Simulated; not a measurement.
# Band gap of LiBH4 (Ama2) from density functionals to GW

Wanted: a ladder of band gaps for LiBH4 (Ama2), from density functionals to G0W0.

Program: an electronic-structure code. Level of theory: density functionals, hybrids and G0W0, plane waves, PAW. Results are calculated unless marked as measured.

Most raw output is cut from this account.

In doubt: masses and optical values from hybrid runs of this build are listed as unsure (steps 10, 11), which bears on the screening that GW takes from such a start.

### 1. The starting structure

Symmetry: Ama2, No. 40, orthorhombic system. Conventional cell: a = 6.395 Å, b = 5.632 Å, c = 5.579 Å, α = 90.00°, β = 90.00°, γ = 90.00°. Li has 8 H at 2.04 to 2.24 Å and 4 B at 2.52 to 2.58 Å nearest. B has 4 H at 1.22 to 1.23 Å and 4 Li at 2.52 to 2.58 Å nearest. H has 1 B at 1.23 Å and 3 H at 1.98 to 2.03 Å and 1 Li at 2.09 Å nearest. Nearest to H lie 1 B at 1.22 Å. Nearest to H lie 1 B at 1.22 Å and 4 H at 1.92 to 2.06 Å and 2 Li at 2.04 Å. Farther neighbours are not listed.

The cell and positions are those that the Materials Project relaxed with its own functionals (PBE, PBE+U or r2SCAN), kept fixed. At the settings of the band run the largest force is still 0.09 eV/Å. The default PAW set here is soft_2. Its files were made with PBE.

### 2. LDA on the 4×6×6 mesh

This step: DFT, LDA, plane waves, PAW.

Input file input.yaml:

```yaml
crystal:
  lattice:
    - [6.395167, 0.0, 0.0]
    - [0.0, 2.815843, 2.789496]
    - [0.0, -2.815843, 2.789496]
  atoms:
    - { symbol: Li, position: [0.5, 0.005481, 0.005481] }
    - { symbol: Li, position: [0.0, 0.005481, 0.005481] }
    - { symbol: B, position: [0.75, 0.514749, 0.981264] }
    - { symbol: B, position: [0.25, 0.981264, 0.514749] }
    - { symbol: H, position: [0.594836, 0.52733, 0.163225] }
    - { symbol: H, position: [0.405164, 0.163225, 0.52733] }
    - { symbol: H, position: [0.905164, 0.52733, 0.163225] }
    - { symbol: H, position: [0.094836, 0.163225, 0.52733] }
    - { symbol: H, position: [0.75, 0.738911, 0.773245] }
    - { symbol: H, position: [0.25, 0.773245, 0.738911] }
    - { symbol: H, position: [0.75, 0.256414, 0.810946] }
    - { symbol: H, position: [0.25, 0.810946, 0.256414] }
kpoints:
  mp_grid: { grid: [4, 6, 6] }
  band_path:
    path:
      - [0.0, 0.0, 0.0]
      - [0.0, 0.5, -0.5]
      - [0.0, 0.5046564634, -0.4953435366]
      - [0.0, 0.4953435366, 0.4953435366]
      - [0.5, 0.0, 0.0]
      - [0.5, 0.4953435366, 0.4953435366]
      - [0.5, 0.5046564634, -0.4953435366]
      - [0.5, 0.5, -0.5]
      - [0.0, 0.0, 0.3333333333]
    npoints: 1
hamiltonian:
  xc: lda
scf:
  occupations: { method: fixed }
  n_extra_bands: 8
output:
  eigenvalues: true
  forces: true
  stress: true
```

Run with:

```sh
> dft run input.yaml --threads 3 --pin off --max-ram 64512MiB --backend cuda --events-out ev --progress --plain --runs-dir out --devices 1 --max-vram 24GiB  # rebuilt from the run's record
```

Run time: 2.6 s. Hardware: 1 × NVIDIA H100 80GB HBM3 (shared by 3 runs) with 3 threads of AMD EPYC 7R13 (Zen 3), shared host; peak memory 0.95 GiB; 3.4 s of CPU time.

This step gave:

```
pressure             : -1.730 GPa
gap                  : 4.958 eV
valence top at       : k = (0.000, 0.000, 0.333)
conduction bottom at : Y
least direct gap     : 5.804 eV
```

Over mesh and listed points the gap is 4.958 eV, from k = (0.000, 0.000, 0.333) to k = (0.000, 0.500, -0.500). The least direct gap found is 5.804 eV, at k = (0.000, 0.500, -0.500).

### 3. PBEsol on the 4×6×6 mesh

This step: DFT, PBEsol, plane waves, PAW.

Changes to input.yaml since step 2:

```diff
@@ -33,3 +33,3 @@
 hamiltonian:
-  xc: lda
+  xc: pbesol
 scf:
```

Elapsed: 2.4 s, on 1 × NVIDIA H100 80GB HBM3 (shared by 3 runs) with 3 threads; peak memory 0.99 GiB.

Numbers from this step:

```yaml
pressure: -0.2626 GPa
gap: 5.156 eV
valence_top_at: k = (0.000, 0.000, 0.333)
conduction_bottom_at: Y
least_direct_gap: 5.982 eV
```

Over mesh and listed points the gap is 5.156 eV, from k = (0.000, 0.000, 0.333) to k = (0.000, 0.500, -0.500). The least direct gap found is 5.982 eV, at k = (0.000, 0.500, -0.500). PBEsol against LDA: 5.156 − 4.958 = +0.198 eV, with the same mesh, files and cutoff, and both edges at the same k points.

### 4. PBE on the 4×6×6 mesh

Levels along a band path and on the mesh show where this functional puts the band edges.

This step: DFT, PBE, plane waves, PAW.

Changes to input.yaml since step 3:

```diff
@@ -22,16 +22,11 @@
     path:
-      - [0.0, 0.0, 0.0]
-      - [0.0, 0.5, -0.5]
-      - [0.0, 0.5046564634, -0.4953435366]
-      - [0.0, 0.4953435366, 0.4953435366]
-      - [0.5, 0.0, 0.0]
-      - [0.5, 0.4953435366, 0.4953435366]
-      - [0.5, 0.5046564634, -0.4953435366]
-      - [0.5, 0.5, -0.5]
-      - [0.0, 0.0, 0.3333333333]
-    npoints: 1
+      - [[0.0, 0.0, 0.0], [0.0, 0.5, -0.5], [0.0, 0.5046564633582, -0.4953435366418]]
+      - [[0.0, 0.4953435366418, 0.4953435366418], [0.0, 0.0, 0.0], [0.5, 0.0, 0.0], [0.5, 0.4953435366418, 0.4953435366418]]
+      - [[0.5, 0.5046564633582, -0.4953435366418], [0.5, 0.5, -0.5], [0.0, 0.5, -0.5]]
+      - [[0.0, 0.0, 0.0], [0.0, 0.5, 4.754149027527e-18], [0.5, 0.5, 4.754149027527e-18], [0.5, 0.0, 0.0], [0.5, 0.5, -0.5]]
+    npoints: 10
 hamiltonian:
-  xc: pbesol
+  xc: pbe
 scf:
-  occupations: { method: fixed }
+  occupations: { method: fermi_dirac, width: 0.02 }
   n_extra_bands: 8
@@ -41 +36,5 @@
   stress: true
+  write_density: true
+  write_potential: true
+  elf: true
+  volumetric_format: npy
```

Elapsed: 3.2 s, on 1 × NVIDIA H100 80GB HBM3 (shared by 3 runs) with 3 threads; peak memory 1 GiB.

Numbers from this step:

```
pressure             : 0.1796 GPa
gap                  : 5.408 eV
valence top at       : k = (0.000, 0.000, 0.333)
conduction bottom at : Y
least direct gap     : 6.205 eV
```

Over mesh and path the gap is 5.408 eV, from k = (0.000, 0.000, 0.333) to k = (0.000, 0.500, -0.500). The least direct gap found is 6.205 eV, at k = (0.000, 0.500, -0.500). PBE against PBEsol: 5.408 − 5.156 = +0.252 eV, with the same mesh, files and cutoff, and both edges at the same k points.

### 5. r2SCAN on the 4×6×6 mesh

r2SCAN is a meta-GGA: it depends on the kinetic-energy density as well as on the density and its gradient.

This step: DFT, r2SCAN, plane waves, PAW.

Changes to input.yaml since step 4:

```diff
@@ -22,11 +22,16 @@
     path:
-      - [[0.0, 0.0, 0.0], [0.0, 0.5, -0.5], [0.0, 0.5046564633582, -0.4953435366418]]
-      - [[0.0, 0.4953435366418, 0.4953435366418], [0.0, 0.0, 0.0], [0.5, 0.0, 0.0], [0.5, 0.4953435366418, 0.4953435366418]]
-      - [[0.5, 0.5046564633582, -0.4953435366418], [0.5, 0.5, -0.5], [0.0, 0.5, -0.5]]
-      - [[0.0, 0.0, 0.0], [0.0, 0.5, 4.754149027527e-18], [0.5, 0.5, 4.754149027527e-18], [0.5, 0.0, 0.0], [0.5, 0.5, -0.5]]
-    npoints: 10
+      - [0.0, 0.0, 0.0]
+      - [0.0, 0.5, -0.5]
+      - [0.0, 0.5046564634, -0.4953435366]
+      - [0.0, 0.4953435366, 0.4953435366]
+      - [0.5, 0.0, 0.0]
+      - [0.5, 0.4953435366, 0.4953435366]
+      - [0.5, 0.5046564634, -0.4953435366]
+      - [0.5, 0.5, -0.5]
+      - [0.0, 0.0, 0.3333333333]
+    npoints: 1
 hamiltonian:
-  xc: pbe
+  xc: r2scan
 scf:
-  occupations: { method: fermi_dirac, width: 0.02 }
+  occupations: { method: fixed }
   n_extra_bands: 8
@@ -36,5 +41 @@
   stress: true
-  write_density: true
-  write_potential: true
-  elf: true
-  volumetric_format: npy
```

It took 2.7 s on 1 × NVIDIA H100 80GB HBM3 (shared by 3 runs) with 3 threads; peak memory 1.1 GiB; 3.7 s of CPU time.

This step gave:

```yaml
pressure: -0.8718 GPa
gap: 5.793 eV
valence_top_at: k = (0.000, 0.000, 0.333)
conduction_bottom_at: Y
least_direct_gap: 6.621 eV
```

Over mesh and listed points the gap is 5.793 eV, from k = (0.000, 0.000, 0.333) to k = (0.000, 0.500, -0.500). The least direct gap found is 6.621 eV, at k = (0.000, 0.500, -0.500). r2SCAN against PBE: 5.793 − 5.408 = +0.385 eV. The runs also differ in plane-wave cutoff (420 eV and 500 eV), so how much of this comes from the functional alone is not known.

### 6. HSE06 on the 2×4×4 mesh

HSE06 mixes in a quarter of exact exchange at short range.

This step: DFT, HSE06, plane waves, PAW.

Changes to input.yaml since step 5:

```diff
@@ -19,3 +19,3 @@
 kpoints:
-  mp_grid: { grid: [4, 6, 6] }
+  mp_grid: { grid: [2, 4, 4] }
   band_path:
@@ -33,3 +33,3 @@
 hamiltonian:
-  xc: r2scan
+  xc: hse06
 scf:
@@ -39,3 +39 @@
   eigenvalues: true
-  forces: true
-  stress: true
```

Run time: 12 s. Hardware: 1 × NVIDIA H100 80GB HBM3 (shared by 3 runs) with 3 threads; peak memory 1.2 GiB; 18 s of CPU time.

Numbers from this step:

| Quantity | Value |
| --- | --- |
| gap | 6.597 eV |
| valence top at | k = (0.000, 0.000, 0.333) |
| conduction bottom at | Y |
| least direct gap | 7.471 eV |
| exact-exchange fraction | 0.25 |

Over mesh and listed points the gap is 6.597 eV, from k = (0.000, 0.000, 0.333) to k = (0.000, 0.500, -0.500). The least direct gap found is 7.471 eV, at k = (0.000, 0.500, -0.500). On the 2×4×4 mesh alone the same run gives 6.607 eV, so that mesh misses an edge of HSE06: 6.607 − 6.597 = +0.010 eV. HSE06 against PBE: 6.597 − 5.408 = +1.189 eV. The runs also differ in mesh (4×6×6 and 2×4×4), so how much of this comes from the functional alone is not known.

### 7. PBE0 on the 2×4×4 mesh

PBE0 mixes in a quarter of exact exchange at all distances.

This step: DFT, PBE0, plane waves, PAW.

Changes to input.yaml since step 6:

```diff
@@ -33,3 +33,3 @@
 hamiltonian:
-  xc: hse06
+  xc: pbe0
 scf:
```

Elapsed: 21 s, on 1 × NVIDIA H100 80GB HBM3 (shared by 3 runs) with 3 threads; peak memory 1.2 GiB.

Numbers from this step:

* gap: 7.335 eV
* valence top at: k = (0.000, 0.000, 0.333)
* conduction bottom at: Y
* least direct gap: 8.218 eV
* exact-exchange fraction: 0.25

Over mesh and listed points the gap is 7.335 eV, from k = (0.000, 0.000, 0.333) to k = (0.000, 0.500, -0.500). The least direct gap found is 8.218 eV, at k = (0.000, 0.500, -0.500). On the 2×4×4 mesh alone the same run gives 7.344 eV, so that mesh misses an edge of PBE0: 7.344 − 7.335 = +0.009 eV. PBE0 against HSE06: 7.335 − 6.597 = +0.738 eV, with the same mesh, files and cutoff, and both edges at the same k points.

### 8. DDH-PBE0 on the 2×4×4 mesh

The input asks for a share of exact exchange of one over the crystal's ε∞, which the program works out first.

This step: DFT, dielectric-dependent PBE0 (fraction 1/eps_inf of PBE), plane waves, PAW.

Changes to input.yaml since step 7:

```diff
@@ -18,2 +18,3 @@
     - { symbol: H, position: [0.25, 0.810946, 0.256414] }
+  host: atoms
 kpoints:
@@ -33,3 +34,6 @@
 hamiltonian:
-  xc: pbe0
+  xc:
+    exchange: pbe
+    correlation: pbe
+    exx: { coeff: inverse_dielectric }
 scf:
```

Wall time 13 s (1 × NVIDIA H100 80GB HBM3 (shared by 3 runs) with 3 threads); peak memory 1.4 GiB; 24 s of CPU time.

This step gave:

* gap: 8.406 eV
* valence top at: k = (0.000, 0.000, 0.333)
* conduction bottom at: Y
* least direct gap: 9.334 eV
* exact-exchange fraction: 0.3871

Over mesh and listed points the gap is 8.406 eV, from k = (0.000, 0.000, 0.333) to k = (0.000, 0.500, -0.500). The least direct gap found is 9.334 eV, at k = (0.000, 0.500, -0.500). On the 2×4×4 mesh alone the same run gives 8.416 eV, so that mesh misses an edge of DDH-PBE0: 8.416 − 8.406 = +0.010 eV. DDH-PBE0 against PBE0: 8.406 − 7.335 = +1.071 eV, with the same mesh, files and cutoff, and both edges at the same k points.

### 9. G0W0@PBE, 2×4×4 mesh, 419 empty bands, screening to 150 eV

G0W0 replaces the xc potential by a self-energy built once from the orbitals of the start. Levels are corrected in the window of bands that the input names, at points of the mesh.

This step: G0W0 on PBE, plane waves, PAW.

Changes to input.yaml since step 8:

```diff
@@ -18,26 +18,13 @@
     - { symbol: H, position: [0.25, 0.810946, 0.256414] }
-  host: atoms
 kpoints:
   mp_grid: { grid: [2, 4, 4] }
-  band_path:
-    path:
-      - [0.0, 0.0, 0.0]
-      - [0.0, 0.5, -0.5]
-      - [0.0, 0.5046564634, -0.4953435366]
-      - [0.0, 0.4953435366, 0.4953435366]
-      - [0.5, 0.0, 0.0]
-      - [0.5, 0.4953435366, 0.4953435366]
-      - [0.5, 0.5046564634, -0.4953435366]
-      - [0.5, 0.5, -0.5]
-      - [0.0, 0.0, 0.3333333333]
-    npoints: 1
 hamiltonian:
-  xc:
-    exchange: pbe
-    correlation: pbe
-    exx: { coeff: inverse_dielectric }
+  xc: pbe
 scf:
   occupations: { method: fixed }
-  n_extra_bands: 8
-output:
-  eigenvalues: true
+gw:
+  n_empty_bands: 419
+  ecut_chi: 150.0
+  qp_bands: [v4, c4]
+  qp_kpoints: band_edges
+  screening: { model: contour_deformation }
```

Elapsed: 12 s, on 1 × NVIDIA H100 80GB HBM3 (shared by 3 runs) with 3 threads; peak memory 1.6 GiB.

This step gave:

| Quantity | Value |
| --- | --- |
| bands summed | 429 |
| RPA ε∞ on this mesh (eigenvalues) | 2.405, 2.410, 2.411 |
| plane waves in the screening matrix | 409 |
| G0W0 gap over the corrected points | 8.097 eV |
| k of the valence top | 0, 0, 0.25 |
| k of the conduction bottom | 0, -0.5, -0.5 |
| starting gap on the mesh | 5.416 eV |
| Z at the valence top | 0.8025 |
| Z at the conduction bottom | 0.8537 |
| least direct G0W0 gap over the corrected points | 8.982 eV |

Over 11 of 14 irreducible mesh points the G0W0 gap is 8.097 eV, from k = (0.000, 0.000, 0.250) to k = (0.000, -0.500, -0.500). The PBE gap of this run on the mesh is 5.416 eV. The two states that bound the G0W0 gap lie that far apart at the start, so the correction of the gap is 8.097 − 5.416 = +2.681 eV.

### 10. G0W0@HSE06, 2×4×4 mesh, 419 empty bands, screening to 150 eV

This step: G0W0 on HSE06, plane waves, PAW.

Changes to input.yaml since step 9:

```diff
@@ -21,3 +21,3 @@
 hamiltonian:
-  xc: pbe
+  xc: hse06
 scf:
```

Wall time 43 s (1 × NVIDIA H100 80GB HBM3 (shared by 3 runs) with 3 threads); peak memory 1.9 GiB; 51 s of CPU time.

Numbers from this step:

| Item | Value |
| --- | --- |
| bands summed | 429 |
| RPA ε∞ on this mesh (eigenvalues) | 2.192, 2.198, 2.198 |
| plane waves in the screening matrix | 409 |
| G0W0 gap over the corrected points | 8.667 eV |
| k of the valence top | 0, 0, 0.25 |
| k of the conduction bottom | 0, -0.5, -0.5 |
| starting gap on the mesh | 6.607 eV |
| Z at the valence top | 0.8288 |
| Z at the conduction bottom | 0.8734 |
| least direct G0W0 gap over the corrected points | 9.585 eV |

Over 11 of 14 irreducible mesh points the G0W0 gap is 8.667 eV, from k = (0.000, 0.000, 0.250) to k = (0.000, -0.500, -0.500). The HSE06 gap of this run on the mesh is 6.607 eV. The two states that bound the G0W0 gap lie that far apart at the start, so the correction of the gap is 8.667 − 6.607 = +2.060 eV. G0W0@HSE06 against G0W0@PBE with 429 bands: 8.667 − 8.097 = +0.570 eV, with the same mesh, files and cutoffs, and both edges at the same k points.

### 11. G0W0@PBE0, 2×4×4 mesh, 419 empty bands, screening to 150 eV

This step: G0W0 on PBE0, plane waves, PAW.

Changes to input.yaml since step 10:

```diff
@@ -21,3 +21,3 @@
 hamiltonian:
-  xc: hse06
+  xc: pbe0
 scf:
```

Wall time 30 s (1 × NVIDIA H100 80GB HBM3 (shared by 3 runs) with 3 threads); peak memory 1.9 GiB; 40 s of CPU time.

This step gave:

- bands summed: 429
- RPA ε∞ on this mesh (eigenvalues): 2.123, 2.128, 2.129
- plane waves in the screening matrix: 409
- G0W0 gap over the corrected points: 8.883 eV
- k of the valence top: 0, 0, 0.25
- k of the conduction bottom: 0, -0.5, -0.5
- starting gap on the mesh: 7.344 eV
- Z at the valence top: 0.8386
- Z at the conduction bottom: 0.8809
- least direct G0W0 gap over the corrected points: 9.813 eV

Over 11 of 14 irreducible mesh points the G0W0 gap is 8.883 eV, from k = (0.000, 0.000, 0.250) to k = (0.000, -0.500, -0.500). The PBE0 gap of this run on the mesh is 7.344 eV. The two states that bound the G0W0 gap lie that far apart at the start, so the correction of the gap is 8.883 − 7.344 = +1.539 eV. G0W0@PBE0 against G0W0@HSE06 with 429 bands: 8.883 − 8.667 = +0.216 eV, with the same mesh, files and cutoffs, and both edges at the same k points.

(Part 1 of 2 ends here.)

[Paths, hosts, dates, memory and timing lines, banners, echoed tables and standing remarks are left out of the program output.]

[Logs are printed without paths, hosts, clocks, repeated set-up lines and the standing remarks that a program may print on its own settings, such as how far it seeks lower states.]

[Runs of the session that timed out or met a known fault of the program may be left out.]

[Cells called generated may have been cut or substituted from an entry of the Crystallography Open Database or the Materials Project.]

[Hosts, paths, dates, database ids (printed as entryN), source tags and the programs' standing remarks are cut or masked in the printed files.]

[Where an RPA ε∞ is given, it is that of the G0W0 mesh and is not shown converged in it. Names of k-points follow the symmetry that the program found, which can be lower than the space group named. Band edges on a path are those of the sampled points; other points can move an edge, and change direct to indirect where valleys lie close.]

[Hybrid gaps are those of their k-mesh and are not shown converged in it.]
